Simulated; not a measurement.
## The substitutional impurity Zn_Al in Al2O3 (R-3c) at charge +1

Aim: the structure, spin and electronic states of Zn_Al in Al2O3 (R-3c) with charge +1. The model is a cell of 80 host atoms with 1 Al taken out and 1 Zn put in.

Calculated with an electronic-structure code; plane-wave PAW DFT, PBEsol; relaxation and single points of a defect supercell at fixed charge in a uniform background.

### 1. Set-up

The cell holds 80 atoms: 31 Al, 1 Zn and 48 O. Cell: a = 10.278 Å, b = 10.278 Å, c = 10.278 Å, α = 55.3°, β = 55.3°, γ = 55.3°. It derives from Al2O3 (space group R-3c). Nearest the centre at fractional (0.426, 0.426, 0.426): Zn2 at 0.00 Å, O49 at 1.86 Å, O20 at 1.86 Å, O26 at 1.86 Å, O47 at 1.97 Å, O25 at 1.97 Å, O18 at 1.97 Å, Al1 at 2.66 Å. The cell carries charge +1.

As a file:

```xyz
80
Lattice="4.7733 2.7559 8.6752 -4.7733 2.7559 8.6752 0.0000 -5.5117 8.6752" Properties=species:S:1:pos:R:3 pbc="T T T"
Al    0.0000    0.0000    8.4317
Zn    0.0000    0.0000   11.0876
Al    0.0000    0.0000    1.9253
Al    0.0000    0.0000    4.5811
O     0.9268   -1.3779    5.4220
O     1.6567    0.1137    7.5908
O    -1.6567   -0.1137    5.4220
O     0.7299    1.4916    5.4220
O    -0.7299   -1.4916    7.5908
O    -0.9268    1.3779    7.5908
Al    0.0000   -2.7559   12.7694
Al    0.0000   -2.7559   15.4252
Al    0.0000   -2.7559    6.2629
Al    0.0000   -2.7559    8.9188
O     0.9268   -4.1338    9.7597
O     1.6567   -2.6422   11.9285
O    -1.6567   -2.8696    9.7597
O     0.7299   -1.2642    9.7597
O    -0.7299   -4.2475   11.9285
O    -0.9268   -1.3779   11.9285
Al   -2.3867    1.3779   12.7694
Al   -2.3867    1.3779   15.4252
Al   -2.3867    1.3779    6.2629
Al   -2.3867    1.3779    8.9188
O    -1.4598    0.0000    9.7597
O    -0.7299    1.4916   11.9285
O    -4.0434    1.2642    9.7597
O    -1.6567    2.8696    9.7597
O    -3.1166   -0.1137   11.9285
O    -3.3135    2.7559   11.9285
Al   -2.3867   -1.3779   17.1070
Al   -2.3867   -1.3779   19.7628
Al   -2.3867   -1.3779   10.6005
Al   -2.3867   -1.3779   13.2564
O    -1.4598   -2.7559   14.0973
O    -0.7299   -1.2642   16.2661
O    -4.0434   -1.4916   14.0973
O    -1.6567    0.1137   14.0973
O    -3.1166   -2.8696   16.2661
O    -3.3135    0.0000   16.2661
Al    2.3867    1.3779   12.7694
Al    2.3867    1.3779   15.4252
Al    2.3867    1.3779    6.2629
Al    2.3867    1.3779    8.9188
O     3.3135    0.0000    9.7597
O     4.0434    1.4916   11.9285
O     0.7299    1.2642    9.7597
O     3.1166    2.8696    9.7597
O     1.6567   -0.1137   11.9285
O     1.4598    2.7559   11.9285
Al    2.3867   -1.3779   17.1070
Al    2.3867   -1.3779   19.7628
Al    2.3867   -1.3779   10.6005
Al    2.3867   -1.3779   13.2564
O     3.3135   -2.7559   14.0973
O     4.0434   -1.2642   16.2661
O     0.7299   -1.4916   14.0973
O     3.1166    0.1137   14.0973
O     1.6567   -2.8696   16.2661
O     1.4598    0.0000   16.2661
Al    0.0000    2.7559   17.1070
Al    0.0000    2.7559   19.7628
Al    0.0000    2.7559   10.6005
Al    0.0000    2.7559   13.2564
O     0.9268    1.3779   14.0973
O     1.6567    2.8696   16.2661
O    -1.6567    2.6422   14.0973
O     0.7299    4.2475   14.0973
O    -0.7299    1.2642   16.2661
O    -0.9268    4.1338   16.2661
Al    0.0000    0.0000   21.4446
Al    0.0000    0.0000   24.1004
Al    0.0000    0.0000   14.9382
Al    0.0000    0.0000   17.5940
O     0.9268   -1.3779   18.4349
O     1.6567    0.1137   20.6037
O    -1.6567   -0.1137   18.4349
O     0.7299    1.4916   18.4349
O    -0.7299   -1.4916   20.6037
O    -0.9268    1.3779   20.6037
```

The host's dielectric constants go in as inputs: (3.29, 3.29, 3.26) for the electrons alone, (9.66, 9.66, 11.75) with the ions, from a response run on this crystal (DFPT, PBEsol) at that run's own cell.

The cell's shortest repeat is 9.5 Å.

The run is spin-polarised, with the moment locked to 2 μB.

### 2. Geometry, PBEsol

Random displacements of about 0.05 Å break the site symmetry at the start, so that the relaxation can reach a distorted minimum if there is one. Forces are taken at one point at (¼, ¼, ¼). The cell holds 1 electron fewer than the neutral one, with a uniform background that keeps it neutral on the whole. The moment is locked at 2 μB to get this spin state; other moments, where tried, are runs of their own.

qp1_M2.relax/input.yaml

```yaml
crystal:
  lattice:
    - [2.38665266, 1.37793456, 4.33762254]
    - [-2.38665266, 1.37793456, 4.33762254]
    - [0.0, -2.75586912, 4.33762254]
  atoms:
    - { symbol: Al, position: [0.6479532, 0.6479532, 0.6479532] }
    - { symbol: Al, position: [0.8520468, 0.8520468, 0.8520468] }
    - { symbol: Al, position: [0.1479532, 0.1479532, 0.1479532] }
    - { symbol: Al, position: [0.3520468, 0.3520468, 0.3520468] }
    - { symbol: O, position: [0.44416831, 0.05583169, 0.75] }
    - { symbol: O, position: [0.94416831, 0.25, 0.55583169] }
    - { symbol: O, position: [0.05583169, 0.75, 0.44416831] }
    - { symbol: O, position: [0.75, 0.44416831, 0.05583169] }
    - { symbol: O, position: [0.25, 0.55583169, 0.94416831] }
    - { symbol: O, position: [0.55583169, 0.94416831, 0.25] }
  supercell: [2, 2, 2]
  defects: [{ substitution: { at: 1, symbol: Zn } }]
total_charge: 1
basis:
  ecutwfc: 420
  xc_grid: 2
hamiltonian:
  xc: pbesol
  pseudopotentials: { kind: paw, paw: { folder: soft_1 }, xc_functional: pbe }
kpoints:
  mp_grid: { grid: [1, 1, 1], shift: [0.25, 0.25, 0.25] }
magnetization:
  spin_polarized: true
  initial_magnetization: 2
  spin_locking: { lock_magnetization: hard }
scf:
  occupations: { method: fixed }
  max_iter: 80
output:
  forces: true
  charged_corrections: { epsilon: [3.29, 3.29, 3.26], static_epsilon: [9.66, 9.66, 11.75] }
relax:
  f_tol: 0.02
  max_steps: 80
  random_displacement: { amplitude: 0.05, seed: 2271 }
checkpoint:
  write: "../qp1_M2.relax.run"
  compress: false
  write_wavefunctions: true
  write_every: 100000
```

The run is started by

```bash
> dft run input.yaml --threads 4 --pin off --max-ram 7536MiB --backend cpu --events-out ev --progress --plain --runs-dir out
```

Numbers of over 12 decimals in the logs are rounded to 6 here.

Log:

```text
[... repeated set-up lines and file paths are left out, and long positions are rounded to six places ...]
Engine: dft, aarch64-unknown-linux-gnu
Pseudopotentials: kind: paw
Pseudopotential: Al, paw, valence charge 3, recommended cutoff 420 eV (normal), soft_1/Al.paw
Pseudopotential: Zn, paw, valence charge 12, recommended cutoff 420 eV (normal), soft_1/Zn.paw
Pseudopotential: O, paw, valence charge 6, recommended cutoff 420 eV (normal), soft_1/O.paw
Functional definition: PBEsol
  exchange = pbesol_x
  correlation = pbesol_c
Crystal: 80 atoms, lattice volume = 684.717 Å³
Basis set: ecut = 420 eV, 13355 PW (Γ), exchange–correlation on 144×144×144 points (8 copies of the dense FFT grid, shifted against one another)
Bands: 277, of which v1, the nominal top of the filled ones, is band 196 counted from 1 (195 counted from 0)
Symmetry: 1 space group operations
k-points: 1
Non-local potential: Al, projectors of the file, l = 0: 2, l = 1: 2, l = 2: 1
Non-local potential: Zn, projectors of the file, l = 0: 2, l = 1: 2, l = 2: 3, l = 3: 1
Non-local potential: O, projectors of the file, l = 0: 2, l = 1: 2, l = 2: 1
PAW form: soft (Blöchl's): semilocal exchange-correlation on the pseudo side does not see the compensation charge
PAW frozen core: Al, regenerated for the run's functional, and the local potential with it (the file was generated under x = pbe(κ = 0.804, μ = 0.219515), c = pbe(β = 0.066725))
PAW frozen core: Zn, regenerated for the run's functional, and the local potential with it (the file was generated under x = pbe(κ = 0.804, μ = 0.219515), c = pbe(β = 0.066725))
PAW frozen core: O, regenerated for the run's functional, and the local potential with it (the file was generated under x = pbe(κ = 0.804, μ = 0.219515), c = pbe(β = 0.066725))
PAW one-centre angular grid: Al, 110 points (default); XC on 64 Gauss nodes
PAW one-centre angular grid: Zn, 590 points (default); XC on 64 Gauss nodes
PAW one-centre angular grid: O, 110 points (default); XC on 64 Gauss nodes
Initial density: superposition of atomic densities (chi_scale 0.1, normalization cell, long waves kept (reshape's long-wave potential 0.41 eV rms))
Starting moments: Σ|m| = 2 μB on 80 of 80 sites
Initial wavefunctions: pseudopotential atomic-orbital guess
Functional: x = pbesol(κ = 0.804, μ = 0.123457), c = pbesol(β = 0.046)
SCF iter   1: F=—  HF=-46616.464152 eV  |F-HF|=—  |Δ(HF+E_count)|=         —  Δρ=6.37e-2 (↑6.37e-2 ↓6.26e-2)  dr2=1.07e2  dr2_m=2.88e-1  M=2.000 μB ∫|m|=2.016 μB  β_m=0.30  ethr=3.10e-3  ⟨swp⟩=6.0  Hψ=1702  notcnv=0  defer=154
preconditioner: auto → Resta (q_TF=auto, 2.486 Å⁻¹)  ε∞=3.4  [insulator: Δε(μ)=0.090 eV  Ē_g=18.288 eV  n_scr=174 (ndim 8)  ℏωp=28.1 eV  f_vac=0.000  ε∞_Penn≈3.4]
spin=Collinear: Resta preconditioning applied to the charge; magnetization (m = ρ↑ − ρ↓) channel mixes plain (no charge-response kernel on spin).
SCF iter   2: F=—  HF=-46593.636455 eV  |F-HF|=—  |Δ(HF+E_count)|=    2.28e1  Δρ=3.20e-2 (↑3.14e-2 ↓3.20e-2)  dr2=2.55e1  dr2_m=4.64e-1  M=2.000 μB ∫|m|=2.065 μB  β_m=0.41  ethr=3.10e-3  ⟨swp⟩=3.0  Hψ=947  notcnv=0  defer=158
SCF iter   3: F=—  HF=-46587.716980 eV  |F-HF|=—  |Δ(HF+E_count)|=    5.92e0  Δρ=2.71e-2 (↑1.56e-2 ↓2.71e-2)  dr2=1.29e1  dr2_m=4.70e-1  M=2.000 μB ∫|m|=2.201 μB  β_m=0.38  ethr=3.10e-3  ⟨swp⟩=2.0  Hψ=791  notcnv=0  defer=158
SCF iter   4: F=—  HF=-46587.043162 eV  |F-HF|=—  |Δ(HF+E_count)|=   6.74e-1  Δρ=2.24e-2 (↑1.00e-2 ↓2.24e-2)  dr2=3.65e0  dr2_m=6.69e-1  M=2.000 μB ∫|m|=2.156 μB  β_m=0.50  ethr=3.10e-3  ⟨swp⟩=2.0  Hψ=579  notcnv=0  defer=157
SCF iter   5: F=—  HF=-46587.008827 eV  |F-HF|=—  |Δ(HF+E_count)|=   3.43e-2  Δρ=1.30e-2 (↑6.56e-3 ↓1.30e-2)  dr2=1.97e0  dr2_m=1.37e-1  M=2.000 μB ∫|m|=2.159 μB  β_m=0.44  ethr=9.30e-4  ⟨swp⟩=2.5  Hψ=703  notcnv=0  defer=158
SCF iter   6: F=—  HF=-46586.691890 eV  |F-HF|=—  |Δ(HF+E_count)|=   3.17e-1  Δρ=6.92e-3 (↑1.76e-3 ↓6.92e-3)  dr2=5.79e-1  dr2_m=6.98e-2  M=2.000 μB ∫|m|=2.176 μB  β_m=0.48  ethr=5.02e-4  ⟨swp⟩=2.5  Hψ=864  notcnv=0  defer=158
SCF iter   7: F=—  HF=-46586.632092 eV  |F-HF|=—  |Δ(HF+E_count)|=   5.98e-2  Δρ=4.31e-3 (↑8.21e-4 ↓4.31e-3)  dr2=2.35e-1  dr2_m=2.90e-2  M=2.000 μB ∫|m|=2.173 μB  β_m=0.50  ethr=1.48e-4  ⟨swp⟩=2.0  Hψ=405  notcnv=0  defer=158
SCF iter   8: F=—  HF=-46586.608244 eV  |F-HF|=—  |Δ(HF+E_count)|=   2.38e-2  Δρ=2.23e-3 (↑5.05e-4 ↓2.23e-3)  dr2=6.35e-2  dr2_m=9.49e-3  M=2.000 μB ∫|m|=2.165 μB  β_m=0.63  ethr=5.99e-5  ⟨swp⟩=2.0  Hψ=408  notcnv=0  defer=158
SCF iter   9: F=—  HF=-46586.602794 eV  |F-HF|=—  |Δ(HF+E_count)|=   5.45e-3  Δρ=1.20e-3 (↑4.44e-4 ↓1.20e-3)  dr2=1.53e-2  dr2_m=1.84e-3  M=2.000 μB ∫|m|=2.156 μB  β_m=0.61  ethr=1.62e-5  ⟨swp⟩=2.5  Hψ=636  notcnv=0  defer=158
SCF iter  10: F=—  HF=-46586.602479 eV  |F-HF|=—  |Δ(HF+E_count)|=   3.14e-4  Δρ=1.19e-3 (↑2.42e-4 ↓1.19e-3)  dr2=1.72e-2  dr2_m=1.79e-3  M=2.000 μB ∫|m|=2.157 μB  β_m=0.56  ethr=3.91e-6  ⟨swp⟩=2.5  Hψ=791  notcnv=0  defer=158
SCF iter  11: F=—  HF=-46586.601227 eV  |F-HF|=—  |Δ(HF+E_count)|=   1.25e-3  Δρ=4.03e-4 (↑7.88e-5 ↓4.03e-4)  dr2=1.61e-3  dr2_m=2.39e-4  M=2.000 μB ∫|m|=2.159 μB  β_m=0.48  ethr=3.91e-6  ⟨swp⟩=2.0  Hψ=409  notcnv=0  defer=158
SCF iter  12: F=—  HF=-46586.601658 eV  |F-HF|=—  |Δ(HF+E_count)|=   4.31e-4  Δρ=2.69e-4 (↑3.93e-5 ↓2.69e-4)  dr2=7.42e-4  dr2_m=1.08e-4  M=2.000 μB ∫|m|=2.159 μB  β_m=0.48  ethr=4.11e-7  ⟨swp⟩=2.0  Hψ=648  notcnv=0  defer=156
SCF iter  13: F=—  HF=-46586.601600 eV  |F-HF|=—  |Δ(HF+E_count)|=   5.81e-5  Δρ=6.47e-5 (↑2.32e-5 ↓6.47e-5)  dr2=5.60e-5  dr2_m=5.42e-6  M=2.000 μB ∫|m|=2.159 μB  β_m=0.57  ethr=1.89e-7  ⟨swp⟩=2.0  Hψ=552  notcnv=0  defer=156
SCF iter  14: F=—  HF=-46586.601599 eV  |F-HF|=—  |Δ(HF+E_count)|=   9.89e-7  Δρ=4.65e-5 (↑1.27e-5 ↓4.65e-5)  dr2=2.20e-5  dr2_m=3.07e-6  M=2.000 μB ∫|m|=2.159 μB  β_m=0.51  ethr=1.43e-8  ⟨swp⟩=2.0  Hψ=592  notcnv=0  defer=156
SCF iter  15: F=—  HF=-46586.601598 eV  |F-HF|=—  |Δ(HF+E_count)|=   1.02e-6  Δρ=2.45e-5 (↑5.67e-6 ↓2.45e-5)  dr2=6.43e-6  dr2_m=9.11e-7  M=2.000 μB ∫|m|=2.159 μB  β_m=0.52  ethr=2.55e-9  ⟨swp⟩=3.0  Hψ=1246  notcnv=0
SCF iter  16: F=-46586.601598 eV  HF=-46586.601598 eV  |F-HF|=1.29e-7  |Δ(HF+E_count)|=   4.63e-7  Δρ=4.27e-6 (↑1.94e-6 ↓4.27e-6)  dr2=2.08e-7  dr2_m=1.75e-8  M=2.000 μB ∫|m|=2.159 μB  ethr=1.64e-9  ⟨swp⟩=2.5  Hψ=962  notcnv=0
SCF 1 converged in 16 iterations: F = -46586.601598 eV  dr2 = 2.08e-7
  greatest PAW one-centre occupation: 0.997 electrons in one spin orbital (limit 2), on the Zn atom at site 1 (counted from 0), in its partial waves of l = 2
[...]
relax step   3: F+E_penalty+E_count = -46588.84924897 eV  Δ(F+E_penalty+E_count) = -8.958e-1 eV  max|allowed force component| = 2.809e-1 eV/Å  Δτ_max = 0.0837 Å  (8 SCF iters, dr2 threshold 1.00e-4 eV, accepted)
relax step   4: F+E_penalty+E_count = -46588.87624018 eV  Δ(F+E_penalty+E_count) = -2.699e-2 eV  max|allowed force component| = 6.720e-2 eV/Å  Δτ_max = 0.0242 Å  (7 SCF iters, dr2 threshold 4.93e-6 eV, accepted)
relax step   5: F+E_penalty+E_count = -46588.87759297 eV  Δ(F+E_penalty+E_count) = -1.353e-3 eV  max|allowed force component| = 6.289e-2 eV/Å  Δτ_max = 0.0087 Å  (10 SCF iters, accepted)
SCF iter   1: F=—  HF=-46588.877613 eV  |F-HF|=—  |Δ(HF+E_count)|=         —  Δρ=2.26e-4 (↑1.78e-4 ↓2.26e-4)  dr2=8.49e-4  dr2_m=9.65e-5  M=2.000 μB ∫|m|=2.176 μB  β_m=0.30  ethr=1.99e-6  ⟨swp⟩=4.5  Hψ=1084  notcnv=0  defer=158
SCF iter   2: F=—  HF=-46588.877518 eV  |F-HF|=—  |Δ(HF+E_count)|=   9.43e-5  Δρ=1.30e-4 (↑1.30e-4 ↓9.18e-5)  dr2=1.74e-4  dr2_m=1.89e-5  M=2.000 μB ∫|m|=2.176 μB  β_m=0.32  ethr=2.16e-7  ⟨swp⟩=1.5  Hψ=571  notcnv=0  defer=157
SCF iter   3: F=—  HF=-46588.877494 eV  |F-HF|=—  |Δ(HF+E_count)|=   2.48e-5  Δρ=8.66e-5 (↑8.66e-5 ↓5.68e-5)  dr2=8.00e-5  dr2_m=9.99e-6  M=2.000 μB ∫|m|=2.176 μB  β_m=0.47  ethr=4.45e-8  ⟨swp⟩=2.0  Hψ=546  notcnv=0  defer=153
SCF iter   4: F=—  HF=-46588.877936 eV  |F-HF|=—  |Δ(HF+E_count)|=   4.42e-4  Δρ=1.55e-5 (↑9.28e-6 ↓1.55e-5)  dr2=3.04e-6  dr2_m=2.66e-7  M=2.000 μB ∫|m|=2.176 μB  β_m=0.48  ethr=2.04e-8  ⟨swp⟩=2.0  Hψ=695  notcnv=0  defer=153
SCF iter   5: F=—  HF=-46588.877936 eV  |F-HF|=—  |Δ(HF+E_count)|=   1.34e-7  Δρ=9.53e-6 (↑5.29e-6 ↓9.53e-6)  dr2=1.12e-6  dr2_m=8.57e-8  M=2.000 μB ∫|m|=2.176 μB  β_m=0.51  ethr=7.74e-10  ⟨swp⟩=2.0  Hψ=696  notcnv=0  defer=153
SCF iter   6: F=—  HF=-46588.877936 eV  |F-HF|=—  |Δ(HF+E_count)|=   6.78e-8  Δρ=3.42e-6 (↑2.43e-6 ↓3.42e-6)  dr2=2.48e-7  dr2_m=8.14e-9  M=2.000 μB ∫|m|=2.176 μB  β_m=0.51  ethr=2.86e-10  ⟨swp⟩=2.0  Hψ=618  notcnv=0  defer=153
iter 7 did not close the SCF: its close was put off for a magnetic moment that had not settled (scf_convergence_deferred on its scf_iter line)
SCF iter   7: F=-46588.877936 eV  HF=-46588.877936 eV  |F-HF|=2.01e-8  |Δ(HF+E_count)|=   2.21e-8  Δρ=1.79e-6 (↑8.60e-7 ↓1.79e-6)  dr2=3.40e-8  dr2_m=5.11e-9  M=2.000 μB ∫|m|=2.176 μB  β_m=0.60  ethr=2.55e-11  ⟨swp⟩=3.0  Hψ=1276  notcnv=0
iter 8 did not close the SCF: its close was put off for a magnetic moment that had not settled (scf_convergence_deferred on its scf_iter line)
SCF iter   8: F=-46588.877936 eV  HF=-46588.877936 eV  |F-HF|=2.25e-8  |Δ(HF+E_count)|=  3.78e-10  Δρ=1.61e-6 (↑5.52e-7 ↓1.61e-6)  dr2=2.80e-8  dr2_m=3.07e-9  M=2.000 μB ∫|m|=2.176 μB  β_m=0.52  ethr=8.68e-12  ⟨swp⟩=1.0  Hψ=1282  notcnv=0
SCF iter   9: F=-46588.877936 eV  HF=-46588.877936 eV  |F-HF|=8.15e-10  |Δ(HF+E_count)|=   2.82e-9  Δρ=3.65e-7 (↑1.88e-7 ↓3.65e-7)  dr2=1.55e-9  dr2_m=2.02e-10  M=2.000 μB ∫|m|=2.176 μB  ethr=7.14e-12  ⟨swp⟩=2.0  Hψ=1175  notcnv=0
SCF 6 converged in 9 iterations: F = -46588.877936 eV  dr2 = 1.55e-9
relax step   6: F+E_penalty+E_count = -46588.87793584 eV  Δ(F+E_penalty+E_count) = -3.429e-4 eV  max|allowed force component| = 9.876e-3 eV/Å  Δτ_max = 0.0045 Å  (9 SCF iters, accepted)
NSCF: frozen V_eff on 1 k-points
the band table was solved once a step of the walk had ended and its energy, with any forces and stress, was formed, with the checks that follow a solve (2850 applications of the Hamiltonian). They found nothing against the state; [...]
SCF converged after 9 iterations
Stability checked in part: among states of this total moment the steps that led to this state did not find it unstable. No probe was made; neither looks for a lower state of another moment (fixed_total_moment; see scf.lower_state_search)
Magnetization: 2.0000 μB (197.0000 up, 195.0000 down)
Absolute magnetization: 2.1789 μB (∫|ρ↑−ρ↓|, with the PAW one-centre terms)
Spin contamination: 0.0027 ħ² per cell (⟨S²⟩ above its minimum at these occupations)
Per-site moments (μB) at R_I (Å): [(-0.0012195, 0.766691), (0.219807, 0.798814), (-0.000235206, 0.767494), [... 77 left out ...]
Free energy (F): -46588.877936 eV
Harris-Foulkes:  -46588.877936 eV  (|F-HF|=8.15e-10)
Internal energy: -46588.877936 eV  (E = F + TS)
E sigma→0 (E₀):  -46588.877936 eV
Fermi energy:    7.513553 (↑ 7.495421, ↓ 7.513553) eV
--- Per-component energies (eV) ---
  E_band       = 479.681365
  E_kinetic    = 9191.868183
  E_local      = -17905.859446  (includes V_loc(G=0)·N_el)
  E_nonlocal   = 3636.041984
  E_hartree    = 6804.804229
  E_xc         = -4707.361514
  E_vxc        = -5419.458220  (∫ρ·V_xc dr)
  E_paw        = -23576.079065  (= ΣΔE_a)
  E_vpaw       = -2632.557015  (= ΣTr[D̂ρ^β])
  E_aug_tail   = 0.037696  (compensation charges beyond the density's cutoff)
  E_ewald      = -20035.414489
  E_core_change = 3.084487  (= ΣΔE_core)
  E_smearing   = -0.000000  (= −TS)
  E_closure    = -0.000000  (closes the sum)
  E_deformation_potential = 18.537946  (in the stress; not in F)
  Σ components = -46588.877936   (vs F -46588.877936, Δ=0.00e0)
--- Forces (eV/Å), atoms counted from 1 ---
  atom   1  Al     0.00060849    -0.00086214     0.00987617
  atom   2  Zn     0.00160354     0.00021938    -0.00448641
  [... 15 atoms left out ...]
  atom  18  O      0.00053686     0.00312160     0.00170983
  [... 1 atom left out ...]
  atom  20  O      0.00023162    -0.00010949    -0.00055653
  [... 4 atoms left out ...]
  atom  25  O      0.00006597    -0.00165639    -0.00038679
  atom  26  O     -0.00154749    -0.00163287    -0.00077485
  [... 20 atoms left out ...]
  atom  47  O     -0.00285802    -0.00044328     0.00071365
  [... 1 atom left out ...]
  atom  49  O      0.00016756     0.00057537     0.00138737
  [... 3 atoms left out ...]
  atom  53  Al    -0.00367454     0.00454050     0.00102814
  [... 9 atoms left out ...]
  atom  63  Al    -0.00078416    -0.00425506    -0.00137148
  [... 17 atoms left out ...]
  max |Σ_I F_I| component: 6.39e-6 eV/Å
--- Charged-cell corrections in eV (Makov–Payne, q = +1.000 e, ε = [9.660, 9.660, 11.750]) ---
  F (periodic)     = -46588.877936  (uncorrected; the corrections below are reported, never added to it)
  E_corr1          = +0.228800  (monopole, q²α_M/2ε̄L, of the cell on which ε is isotropic)
  F Makov-Payne    = -46588.649136  (F + E_corr1; no measured alignment; for a localised charge, not one spread in a band: unchecked)
  no potential alignment in this run, which stands beside a crystal: run the host's input off dft write-host-input, and read the two finished runs by dft place-levels (neither reads a slab, a wire or a sheet, whose cell leaves a vacuum)
--- Band table (eV) ---
  k-point 0 ↑: bands = ["-11.5418", "-11.0263", "-10.6224", "-10.5864", [... 269 left out ...] "20.6305", "20.6905", "20.7074", "20.7792"]
  k-point 0 ↓: bands = ["-11.4909", "-10.9718", "-10.5414", "-10.5101", [... 269 left out ...] "20.6529", "20.7135", "20.7224", "20.7897"]
--- Relaxed structure (6 steps of the walk, 6 accepted, 0 SCFs on fresh bases) ---
  F+E_penalty+E_count = -46588.87793584 eV   max|allowed force component| = 9.876e-3 eV/Å
  atoms:
    - { symbol: Al, position: [0.323654, 0.323030, 0.323113] }
    - { symbol: Zn, position: [0.428106, 0.427484, 0.427558] }
    [... 15 atoms left out ...]
    - { symbol: O, position: [0.376434, 0.213390, 0.527687] }
    [... 1 atom left out ...]
    - { symbol: O, position: [0.268056, 0.472773, 0.635413] }
    [... 4 atoms left out ...]
    - { symbol: O, position: [0.214080, 0.527572, 0.375893] }
    - { symbol: O, position: [0.473440, 0.635332, 0.267484] }
    [... 20 atoms left out ...]
    - { symbol: O, position: [0.528231, 0.375801, 0.213503] }
    [... 1 atom left out ...]
    - { symbol: O, position: [0.635950, 0.267403, 0.472862] }
    [... 3 atoms left out ...]
    - { symbol: Al, position: [0.575887, 0.071112, 0.575102] }
    [... 9 atoms left out ...]
    - { symbol: Al, position: [0.575646, 0.575262, 0.071226] }
    [... 17 atoms left out ...]
```

The job ended after 1.8 min (4 threads of Arm Neoverse V2, shared host; peak memory 2.3 GiB).

Relaxation path:

| step | energy less that of the first step (eV) | largest force component (eV/Å) |
| --- | --- | --- |
| 1 | 0.0000 | 2.4834 |
| 2 | -1.3519 | 1.4136 |
| 3 | -2.2477 | 0.2809 |
| 4 | -2.2746 | 0.0672 |
| 5 | -2.2760 | 0.0629 |
| 6 | -2.2763 | 0.0099 |

The atoms that moved most (Å, from the sites as typed, ahead of the random displacement, the mean shift of all atoms taken out):

| atom | dx | dy | dz | length |
| --- | --- | --- | --- | --- |
| O26 | -0.046 | 0.088 | 0.007 | 0.100 |
| O49 | 0.099 | -0.004 | 0.007 | 0.100 |
| O20 | -0.053 | -0.084 | 0.007 | 0.100 |
| O18 | 0.045 | -0.020 | -0.068 | 0.084 |
| O47 | -0.005 | 0.049 | -0.068 | 0.084 |
| O25 | -0.040 | -0.029 | -0.068 | 0.084 |
| Zn2 | 0.000 | 0.000 | 0.041 | 0.041 |
| Al14 | -0.018 | -0.025 | -0.012 | 0.034 |

The largest force component ends at 0.0099 eV/Å, within the tolerance of 0.02 eV/Å. The energy fell by 2.28 eV, counted from the randomly displaced start.

Neighbours of Zn2 at the end:

| atom | distance (Å) |
| --- | --- |
| O20 | 1.937 |
| O49 | 1.937 |
| O26 | 1.937 |
| O25 | 2.077 |
| O47 | 2.077 |
| O18 | 2.077 |
| Al1 | 2.718 |
| Al33 | 2.828 |
| Al63 | 2.828 |
| Al53 | 2.828 |

(Continued in part 2 of 2.)

[Logs are printed without paths, hosts, clocks, repeated set-up lines and the standing remarks that a program may print on its own settings, such as how far it seeks lower states.]

[Hosts, paths, dates, database ids (printed as entryN), source tags and the programs' standing remarks are cut or masked in the printed files.]

[A defect's name tells the site on which it was built; relaxed atoms can leave that site.]

[For some hosts the program warned that the k-mesh of the response run may be too coarse for force constants and the static dielectric constant; such warnings are not shown here.]
